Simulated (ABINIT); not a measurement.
## A GW run on Sr2TaGaO6 (I4/m) in ABINIT, with inputs changed

Aim: change inputs of a GW run on Sr2TaGaO6 (I4/m) and see what moves.

Main program and level: ABINIT 10.8.3; LDA and many-body steps on it, plane waves.

**1. The starting structure**

The structure is tetragonal, space group I4/m (No. 87). Conventional cell: a = 5.575 Å, b = 5.575 Å, c = 7.895 Å, α = 90.00°, β = 90.00°, γ = 90.00°. Sr has 12 O at 2.70 to 2.89 Å nearest. Nearest to Ta lie 6 O at 1.97 to 1.98 Å. Ga has 6 O at 1.97 to 1.98 Å nearest. Nearest to O lie 1 Ga at 1.97 Å and 1 Ta at 1.97 Å and 4 Sr at 2.79 Å. Nearest to O lie 1 Ga at 1.98 Å and 1 Ta at 1.98 Å and 4 Sr at 2.70 to 2.89 Å. Farther neighbours and most contacts between anions are not listed.

The cell and positions come from the Crystallography Open Database and are kept as given unless a step says otherwise. Spin-orbit coupling is left out unless a step names it.

**2. Screening, 2×2×2 mesh, 93 bands, screening to 87.1 eV**

This step: ABINIT 10.8.3; RPA screening on LDA, plane waves, norm-conserving pseudopotentials.

The RPA dielectric matrix is built and inverted for each q.

run.abi

```
acell 3*1.0 Angstrom
rprim 
  -2.787695000000 2.787695000000 3.947450000000
  2.787695000000 -2.787695000000 3.947450000000
  2.787695000000 2.787695000000 -3.947450000000
ntypat 4
znucl 38 73 31 8
natom 10
typat 1 1 2 3 4 4 4 4 4 4
xred 
  0.750000000000 0.250000000000 0.500000000000
  0.250000000000 0.750000000000 0.500000000000
  0.500000000000 0.500000000000 0.000000000000
  0.000000000000 0.000000000000 0.000000000000
  0.249900000000 0.249900000000 0.000000000000
  0.750100000000 0.750100000000 0.000000000000
  0.232700000000 0.267100000000 0.499800000000
  0.267100000000 0.767300000000 0.034400000000
  0.767300000000 0.732900000000 0.500200000000
  0.732900000000 0.232700000000 0.965600000000
pp_dirpath "pseudos"
pseudos "Sr.upf, Ta.upf, Ga.upf, O.upf"
ecut 62
ngkpt 2 2 2
nshiftk 1
shiftk 0 0 0
kptopt 1
chksymbreak 0
istwfk *1
occopt 1
irdwfk 1
optdriver 3
nband 93
ecuteps 3.2
inclvkb 2
awtr 1
symchi 1
indata_prefix "in"
outdata_prefix "out"
tmpdata_prefix "tmp"
```

On the command line:

```
$ OMP_NUM_THREADS=1 mpirun -n 8 abinit run.abi > log
```

Log:

```text
.Version 10.8.3 of ABINIT. v10.8.2 released Aug 2026.

 Symmetries : space group I4/m (# 87); Bravais tI (body-center tetrag.)
[... echo of the input left out ...]
== DATASET  1 ==================================================================
-   mpi_nproc: 8, omp_nthreads: 1 (-1 if OMP is not activated)

--- !DatasetInfo
iteration_state: {dtset: 1, }
dimensions: {natom: 10, nkpt: 4, mband: 93, nsppol: 1, nspinor: 1, nspden: 1, mpw: 19339, }
cutoff_energies: {ecut:  62.0, pawecutdg:  -1.0, }
electrons: {nelect:   1.04000000E+02, charge:   0.00000000E+00, occopt:   1.00000000E+00, tsmear:   1.00000000E-02, }

 SCREENING: Calculation of the susceptibility and dielectric matrices

 Based on a program developped by R.W. Godby, V. Olevano, G. Onida, and L. Reining.
 Incorporated in ABINIT by V. Olevano, G.-M. Rignanese, and M. Torrent.
.Using double precision arithmetic ; gwpc =  8

[... cell and pseudopotentials left out ...]
--------------------------------------------------------------------------------

 ==== K-mesh for the wavefunctions ====
 Number of points in the irreducible wedge :     4
[... list of points left out ...]
 Together with  8 symmetry operations and time-reversal symmetry
 yields     8 points in the full Brillouin Zone.

 ==== Q-mesh for the screening function ====
 Number of points in the irreducible wedge :     4
[... list of points left out ...]
 Together with  8 symmetry operations and time-reversal symmetry
 yields     8 points in the full Brillouin Zone.

 setmesh: FFT mesh size selected  =    45x   45x   45
          total number of points  =        91125

 vcoul_init : cutoff-mode = AUXILIARY_FUNCTION
 q-points for optical limit:   1
     1)      0.000010    0.000020    0.000030

- screening: taking advantage of time-reversal symmetry
- Maximum band index for partially occupied states nbvw = 52
- Remaining bands to be divided among processors   nbcw = 41
- Number of bands treated by each node ~5

 Number of electrons calculated from density =  104.0000; Expected =  104.0000
 average of density, n =  0.125594
 r_s =    1.2387
 omega_plasma =   34.1854 [eV]

 calculating chi0 at frequencies [eV] :
  1    0.000000E+00    0.000000E+00
  2    0.000000E+00    3.418538E+01

--------------------------------------------------------------------------------
  q-point number  1        q = ( 0.000000, 0.000000, 0.000000) [r.l.u.]
--------------------------------------------------------------------------------
[... chi0 elements left out ...]
 For q-point:  0.000010 0.000020 0.000030
  dielectric constant =   4.9779
  dielectric constant without local fields =   5.4236

  Average fulfillment of the sum rule on Im[epsilon] for q-point    1 :     23.36  [%]
[... wings left out ...]
  q-point number  2        q = ( 0.500000, 0.000000, 0.000000) [r.l.u.]
--------------------------------------------------------------------------------
[... chi0 elements left out ...]
  Average fulfillment of the sum rule on Im[epsilon] for q-point    2 :     30.55  [%]

 [... 2 further q-points ...]
```

Elapsed: 2 min, on 8 MPI ranks of Arm Neoverse N1, shared host; peak memory 6.8 GiB.

Numbers from this step:

```yaml
eps_infinity_with_local_fields_on_this_mesh_along_the_program_s_q_direction: 4.978
the_same_without_local_fields: 5.424
plasma_frequency: 34.19 eV
plane_waves_in_the_screening_matrix: 255
```

Local fields lower ε∞ by 8 %. On a Γ-centred mesh this coarse the value itself is usually too large, while a short band sum pulls it down.

**3. Base**

The self-energy is evaluated for the states that the input lists, and the levels follow from it, in one-shot runs by the linearised quasiparticle equation.

This step: G0W0 on LDA, plane waves, norm-conserving pseudopotentials.

Edit run.abi of step 2 so:

```diff
@@ -31,8 +31,15 @@
 irdwfk 1
-optdriver 3
+optdriver 4
 nband 93
+gwcalctyp 0
+ecutsigx 62
+symsigma 1
+nkptgw 1
+kptgw 
+  0.0000000000 0.0000000000 0.0000000000
+bdgw 
+  51 54
 ecuteps 3.2
-inclvkb 2
-awtr 1
-symchi 1
+irdscr 1
+ppmodel 1
 indata_prefix "in"
```

Log:

```text
.Version 10.8.3 of ABINIT. v10.8.2 released Aug 2026.

 Symmetries : space group I4/m (# 87); Bravais tI (body-center tetrag.)
[... echo of the input left out ...]
== DATASET  1 ==================================================================
-   mpi_nproc: 8, omp_nthreads: 1 (-1 if OMP is not activated)

--- !DatasetInfo
iteration_state: {dtset: 1, }
dimensions: {natom: 10, nkpt: 4, mband: 93, nsppol: 1, nspinor: 1, nspden: 1, mpw: 19339, }
cutoff_energies: {ecut:  62.0, pawecutdg:  -1.0, }
electrons: {nelect:   1.04000000E+02, charge:   0.00000000E+00, occopt:   1.00000000E+00, tsmear:   1.00000000E-02, }

 SIGMA: Calculation of the GW corrections

 Based on a program developped by R.W. Godby, V. Olevano, G. Onida, and L. Reining.
 Incorporated in ABINIT by V. Olevano, G.-M. Rignanese, and M. Torrent.
.Using double precision arithmetic ; gwpc =  8

[... cell and pseudopotentials left out ...]
--------------------------------------------------------------------------------

 ==== K-mesh for the wavefunctions ====
 Number of points in the irreducible wedge :     4
[... list of points left out ...]
 Together with  8 symmetry operations and time-reversal symmetry
 yields     8 points in the full Brillouin Zone.

 ==== Q-mesh for screening function ====
 Number of points in the irreducible wedge :     4
[... list of points left out ...]
 Together with  8 symmetry operations and time-reversal symmetry
 yields     8 points in the full Brillouin Zone.

 vcoul_init : cutoff-mode = AUXILIARY_FUNCTION
 q-points for optical limit:   1
     1)      0.000010    0.000020    0.000030
 setmesh: FFT mesh size selected  =   120x  120x  120
          total number of points  =      1728000

 Number of electrons calculated from density =  104.0000; Expected =  104.0000
 average of density, n =  0.125594
 r_s =    1.2387
 omega_plasma =   34.1854 [eV]

 === KS Band Gaps ===
  >>>> For spin  1
   Minimum direct gap =   3.9803 [eV], located at k-point      :   0.0000  0.0000  0.0000
   Fundamental gap    =   3.9803 [eV], Top of valence bands at :   0.0000  0.0000  0.0000
                                       Bottom of conduction at :   0.0000  0.0000  0.0000
 SIGMA fundamental parameters:
 PLASMON POLE MODEL  1
 number of plane-waves for SigmaX                19339
 number of plane-waves for SigmaC and W            255
 number of plane-waves for wavefunctions         19339
 number of bands                                    93
 number of independent spin polarizations            1
 number of spinorial components                      1
 number of k-points in IBZ                           4
 number of q-points in IBZ                           4
 number of symmetry operations                       8
 number of k-points in BZ                            8
 number of q-points in BZ                            8
 number of frequencies for dSigma/dE                 9
 frequency step for dSigma/dE [eV]                0.25
 number of omega for Sigma on real axis              0
 max omega for Sigma on real axis  [eV]           0.00
 zcut for avoiding poles [eV]                     0.10

 EPSILON^-1 parameters (SCR file):
 dimension of the eps^-1 matrix on file            255
 dimension of the eps^-1 matrix used               255
 number of plane-waves for wavefunctions         19339
 number of bands                                    93
 number of q-points in IBZ                           4
 number of frequencies                               2
 number of real frequencies                          1
 number of imag frequencies                          1

 matrix elements of self-energy operator (all in [eV])

 Perturbative Calculation

--- !SelfEnergy_ee
iteration_state: {dtset: 1, }
kpoint     : [   0.000,    0.000,    0.000, ]
spin       : 1
KS_gap     :    3.980
QP_gap     :    5.716
Delta_QP_KS:    1.736
data: !SigmaeeData |
     Band     E0 <VxcDFT>   SigX SigC(E0)      Z dSigC/dE  Sig(E)    E-E0       E
       51   6.480 -19.904 -24.670   5.098   0.788  -0.268 -19.642   0.262   6.742
       52   6.480 -19.904 -24.670   5.098   0.788  -0.268 -19.642   0.262   6.742
       53  10.460 -17.219 -12.351  -2.487   0.839  -0.192 -15.221   1.998  12.458
       54  10.460 -17.219 -12.351  -2.487   0.839  -0.192 -15.221   1.998  12.458

== END DATASET(S) ==============================================================
================================================================================

 -outvars: echo values of variables after computation  --------
           etotal      0.0000000000E+00
            nband          93
             nkpt           4
          spgroup          87
 [... the other variables as echoed above ...]

 Calculation completed.
```

Wall time 26 s (8 MPI ranks); peak memory 9 GiB.

This step gave:

```yaml
g0w0_gap_on_the_points_computed: 5.716 eV
starting_gap_on_the_mesh: 3.980 eV
k_of_the_valence_top: 0, 0, 0
k_of_the_conduction_bottom: 0, 0, 0
z_at_the_valence_top: 0.788
z_at_the_conduction_bottom: 0.839
least_direct_g0w0_gap_on_the_computed_points: 5.716 eV
```

The gap on the mesh goes from 3.98 eV to 5.72 eV, a correction of +1.74 eV.

**4. Broadening of the poles**

Edit run.abi of step 3 so:

```diff
@@ -44,2 +44,3 @@
 ppmodel 1
+zcut 0.01 eV
 indata_prefix "in"
```

Log:

```text
.Version 10.8.3 of ABINIT. v10.8.2 released Aug 2026.

 Symmetries : space group I4/m (# 87); Bravais tI (body-center tetrag.)
[... echo of the input left out ...]
== DATASET  1 ==================================================================
-   mpi_nproc: 8, omp_nthreads: 1 (-1 if OMP is not activated)

--- !DatasetInfo
iteration_state: {dtset: 1, }
dimensions: {natom: 10, nkpt: 4, mband: 93, nsppol: 1, nspinor: 1, nspden: 1, mpw: 19339, }
cutoff_energies: {ecut:  62.0, pawecutdg:  -1.0, }
electrons: {nelect:   1.04000000E+02, charge:   0.00000000E+00, occopt:   1.00000000E+00, tsmear:   1.00000000E-02, }

 SIGMA: Calculation of the GW corrections

 Based on a program developped by R.W. Godby, V. Olevano, G. Onida, and L. Reining.
 Incorporated in ABINIT by V. Olevano, G.-M. Rignanese, and M. Torrent.
.Using double precision arithmetic ; gwpc =  8

[... cell and pseudopotentials left out ...]
--------------------------------------------------------------------------------

 ==== K-mesh for the wavefunctions ====
 Number of points in the irreducible wedge :     4
[... list of points left out ...]
 Together with  8 symmetry operations and time-reversal symmetry
 yields     8 points in the full Brillouin Zone.

 ==== Q-mesh for screening function ====
 Number of points in the irreducible wedge :     4
[... list of points left out ...]
 Together with  8 symmetry operations and time-reversal symmetry
 yields     8 points in the full Brillouin Zone.

 vcoul_init : cutoff-mode = AUXILIARY_FUNCTION
 q-points for optical limit:   1
     1)      0.000010    0.000020    0.000030
 setmesh: FFT mesh size selected  =   120x  120x  120
          total number of points  =      1728000

 Number of electrons calculated from density =  104.0000; Expected =  104.0000
[...]
number of k-points in IBZ                           4
 number of q-points in IBZ                           4
 number of symmetry operations                       8
 number of k-points in BZ                            8
 number of q-points in BZ                            8
 number of frequencies for dSigma/dE                 9
 frequency step for dSigma/dE [eV]                0.25
 number of omega for Sigma on real axis              0
 max omega for Sigma on real axis  [eV]           0.00
 zcut for avoiding poles [eV]                     0.01

 EPSILON^-1 parameters (SCR file):
 dimension of the eps^-1 matrix on file            255
 dimension of the eps^-1 matrix used               255
 number of plane-waves for wavefunctions         19339
 number of bands                                    93
 number of q-points in IBZ                           4
 number of frequencies                               2
 number of real frequencies                          1
 number of imag frequencies                          1

 matrix elements of self-energy operator (all in [eV])

 Perturbative Calculation

--- !SelfEnergy_ee
iteration_state: {dtset: 1, }
kpoint     : [   0.000,    0.000,    0.000, ]
spin       : 1
KS_gap     :    3.980
QP_gap     :    5.716
Delta_QP_KS:    1.736
data: !SigmaeeData |
     Band     E0 <VxcDFT>   SigX SigC(E0)      Z dSigC/dE  Sig(E)    E-E0       E
       51   6.480 -19.904 -24.670   5.098   0.788  -0.268 -19.642   0.262   6.742
       52   6.480 -19.904 -24.670   5.098   0.788  -0.268 -19.642   0.262   6.742
       53  10.460 -17.219 -12.351  -2.487   0.839  -0.192 -15.221   1.998  12.458
       54  10.460 -17.219 -12.351  -2.487   0.839  -0.192 -15.221   1.998  12.458

== END DATASET(S) ==============================================================
================================================================================

 -outvars: echo values of variables after computation  --------
           etotal      0.0000000000E+00
            nband          93
             nkpt           4
          spgroup          87
 [... the other variables as echoed above ...]

 Calculation completed.
```

Wall time 24 s (8 MPI ranks); peak memory 9.2 GiB.

Numbers from this step:

- G0W0 gap on the points computed: 5.716 eV
- starting gap on the mesh: 3.980 eV
- k of the valence top: 0, 0, 0
- k of the conduction bottom: 0, 0, 0
- Z at the valence top: 0.788
- Z at the conduction bottom: 0.839
- least direct G0W0 gap on the computed points: 5.716 eV

Against G0W0 in ABINIT (2×2×2 mesh, 93 bands, screening to 87.1 eV, Godby-Needs plasmon pole), the gap moves by +0.000 eV.

**5. Smaller part of the screening matrix**

Edit run.abi of step 4 so:

```diff
@@ -41,6 +41,5 @@
   51 54
-ecuteps 3.2
+ecuteps 1.6
 irdscr 1
 ppmodel 1
-zcut 0.01 eV
 indata_prefix "in"
```

Log:

```text
.Version 10.8.3 of ABINIT. v10.8.2 released Aug 2026.

 Symmetries : space group I4/m (# 87); Bravais tI (body-center tetrag.)
[... echo of the input left out ...]
== DATASET  1 ==================================================================
-   mpi_nproc: 8, omp_nthreads: 1 (-1 if OMP is not activated)

--- !DatasetInfo
iteration_state: {dtset: 1, }
dimensions: {natom: 10, nkpt: 4, mband: 93, nsppol: 1, nspinor: 1, nspden: 1, mpw: 19339, }
cutoff_energies: {ecut:  62.0, pawecutdg:  -1.0, }
electrons: {nelect:   1.04000000E+02, charge:   0.00000000E+00, occopt:   1.00000000E+00, tsmear:   1.00000000E-02, }

 SIGMA: Calculation of the GW corrections

 Based on a program developped by R.W. Godby, V. Olevano, G. Onida, and L. Reining.
 Incorporated in ABINIT by V. Olevano, G.-M. Rignanese, and M. Torrent.
.Using double precision arithmetic ; gwpc =  8

[... cell and pseudopotentials left out ...]
--------------------------------------------------------------------------------

 ==== K-mesh for the wavefunctions ====
 Number of points in the irreducible wedge :     4
[... list of points left out ...]
 Together with  8 symmetry operations and time-reversal symmetry
 yields     8 points in the full Brillouin Zone.

 ==== Q-mesh for screening function ====
 Number of points in the irreducible wedge :     4
[... list of points left out ...]
 Together with  8 symmetry operations and time-reversal symmetry
 yields     8 points in the full Brillouin Zone.

 vcoul_init : cutoff-mode = AUXILIARY_FUNCTION
 q-points for optical limit:   1
     1)      0.000010    0.000020    0.000030
 setmesh: FFT mesh size selected  =   120x  120x  120
          total number of points  =      1728000

 Number of electrons calculated from density =  104.0000; Expected =  104.0000
[...]
number of k-points in IBZ                           4
 number of q-points in IBZ                           4
 number of symmetry operations                       8
 number of k-points in BZ                            8
 number of q-points in BZ                            8
 number of frequencies for dSigma/dE                 9
 frequency step for dSigma/dE [eV]                0.25
 number of omega for Sigma on real axis              0
 max omega for Sigma on real axis  [eV]           0.00
 zcut for avoiding poles [eV]                     0.10

 EPSILON^-1 parameters (SCR file):
 dimension of the eps^-1 matrix on file            255
 dimension of the eps^-1 matrix used                65
 number of plane-waves for wavefunctions         19339
 number of bands                                    93
 number of q-points in IBZ                           4
 number of frequencies                               2
 number of real frequencies                          1
 number of imag frequencies                          1

 matrix elements of self-energy operator (all in [eV])

 Perturbative Calculation

--- !SelfEnergy_ee
iteration_state: {dtset: 1, }
kpoint     : [   0.000,    0.000,    0.000, ]
spin       : 1
KS_gap     :    3.980
QP_gap     :    6.108
Delta_QP_KS:    2.128
data: !SigmaeeData |
     Band     E0 <VxcDFT>   SigX SigC(E0)      Z dSigC/dE  Sig(E)    E-E0       E
       51   6.480 -19.904 -24.670   4.258   0.826  -0.211 -20.324  -0.420   6.060
       52   6.480 -19.904 -24.670   4.258   0.826  -0.211 -20.324  -0.420   6.060
       53  10.460 -17.219 -12.351  -2.862   0.852  -0.174 -15.511   1.708  12.168
       54  10.460 -17.219 -12.351  -2.862   0.852  -0.174 -15.511   1.708  12.168

== END DATASET(S) ==============================================================
================================================================================

 -outvars: echo values of variables after computation  --------
           etotal      0.0000000000E+00
            nband          93
             nkpt           4
          spgroup          87
 [... the other variables as echoed above ...]

 Calculation completed.
```

The job ended after 23 s (8 MPI ranks; peak memory 9 GiB).

This step gave:

```yaml
g0w0_gap_on_the_points_computed: 6.108 eV
starting_gap_on_the_mesh: 3.980 eV
k_of_the_valence_top: 0, 0, 0
k_of_the_conduction_bottom: 0, 0, 0
z_at_the_valence_top: 0.826
z_at_the_conduction_bottom: 0.852
least_direct_g0w0_gap_on_the_computed_points: 6.108 eV
```

[end of part 1 of 2]

[Paths, hosts, dates, memory and timing lines, banners, echoed tables and standing remarks are left out of the program output.]

[Logs are printed without paths, hosts, clocks, repeated set-up lines and the standing remarks that a program may print on its own settings, such as how far it seeks lower states.]

[Runs of the session that timed out or met a known fault of the program may be left out.]

[Hosts, paths, dates, database ids (printed as entryN), source tags and the programs' standing remarks are cut or masked in the printed files.]

[G0W0 gaps are taken among the corrected bands and points alone; a level outside them can change the order at an edge.]

[Where the unnamed code stands beside ABINIT at settings called matched, ABINIT's density can come from a denser mesh and the files from another edition; pairs whose starting gaps differed by over 0.03 eV were left out, so agreement reads better than it is.]
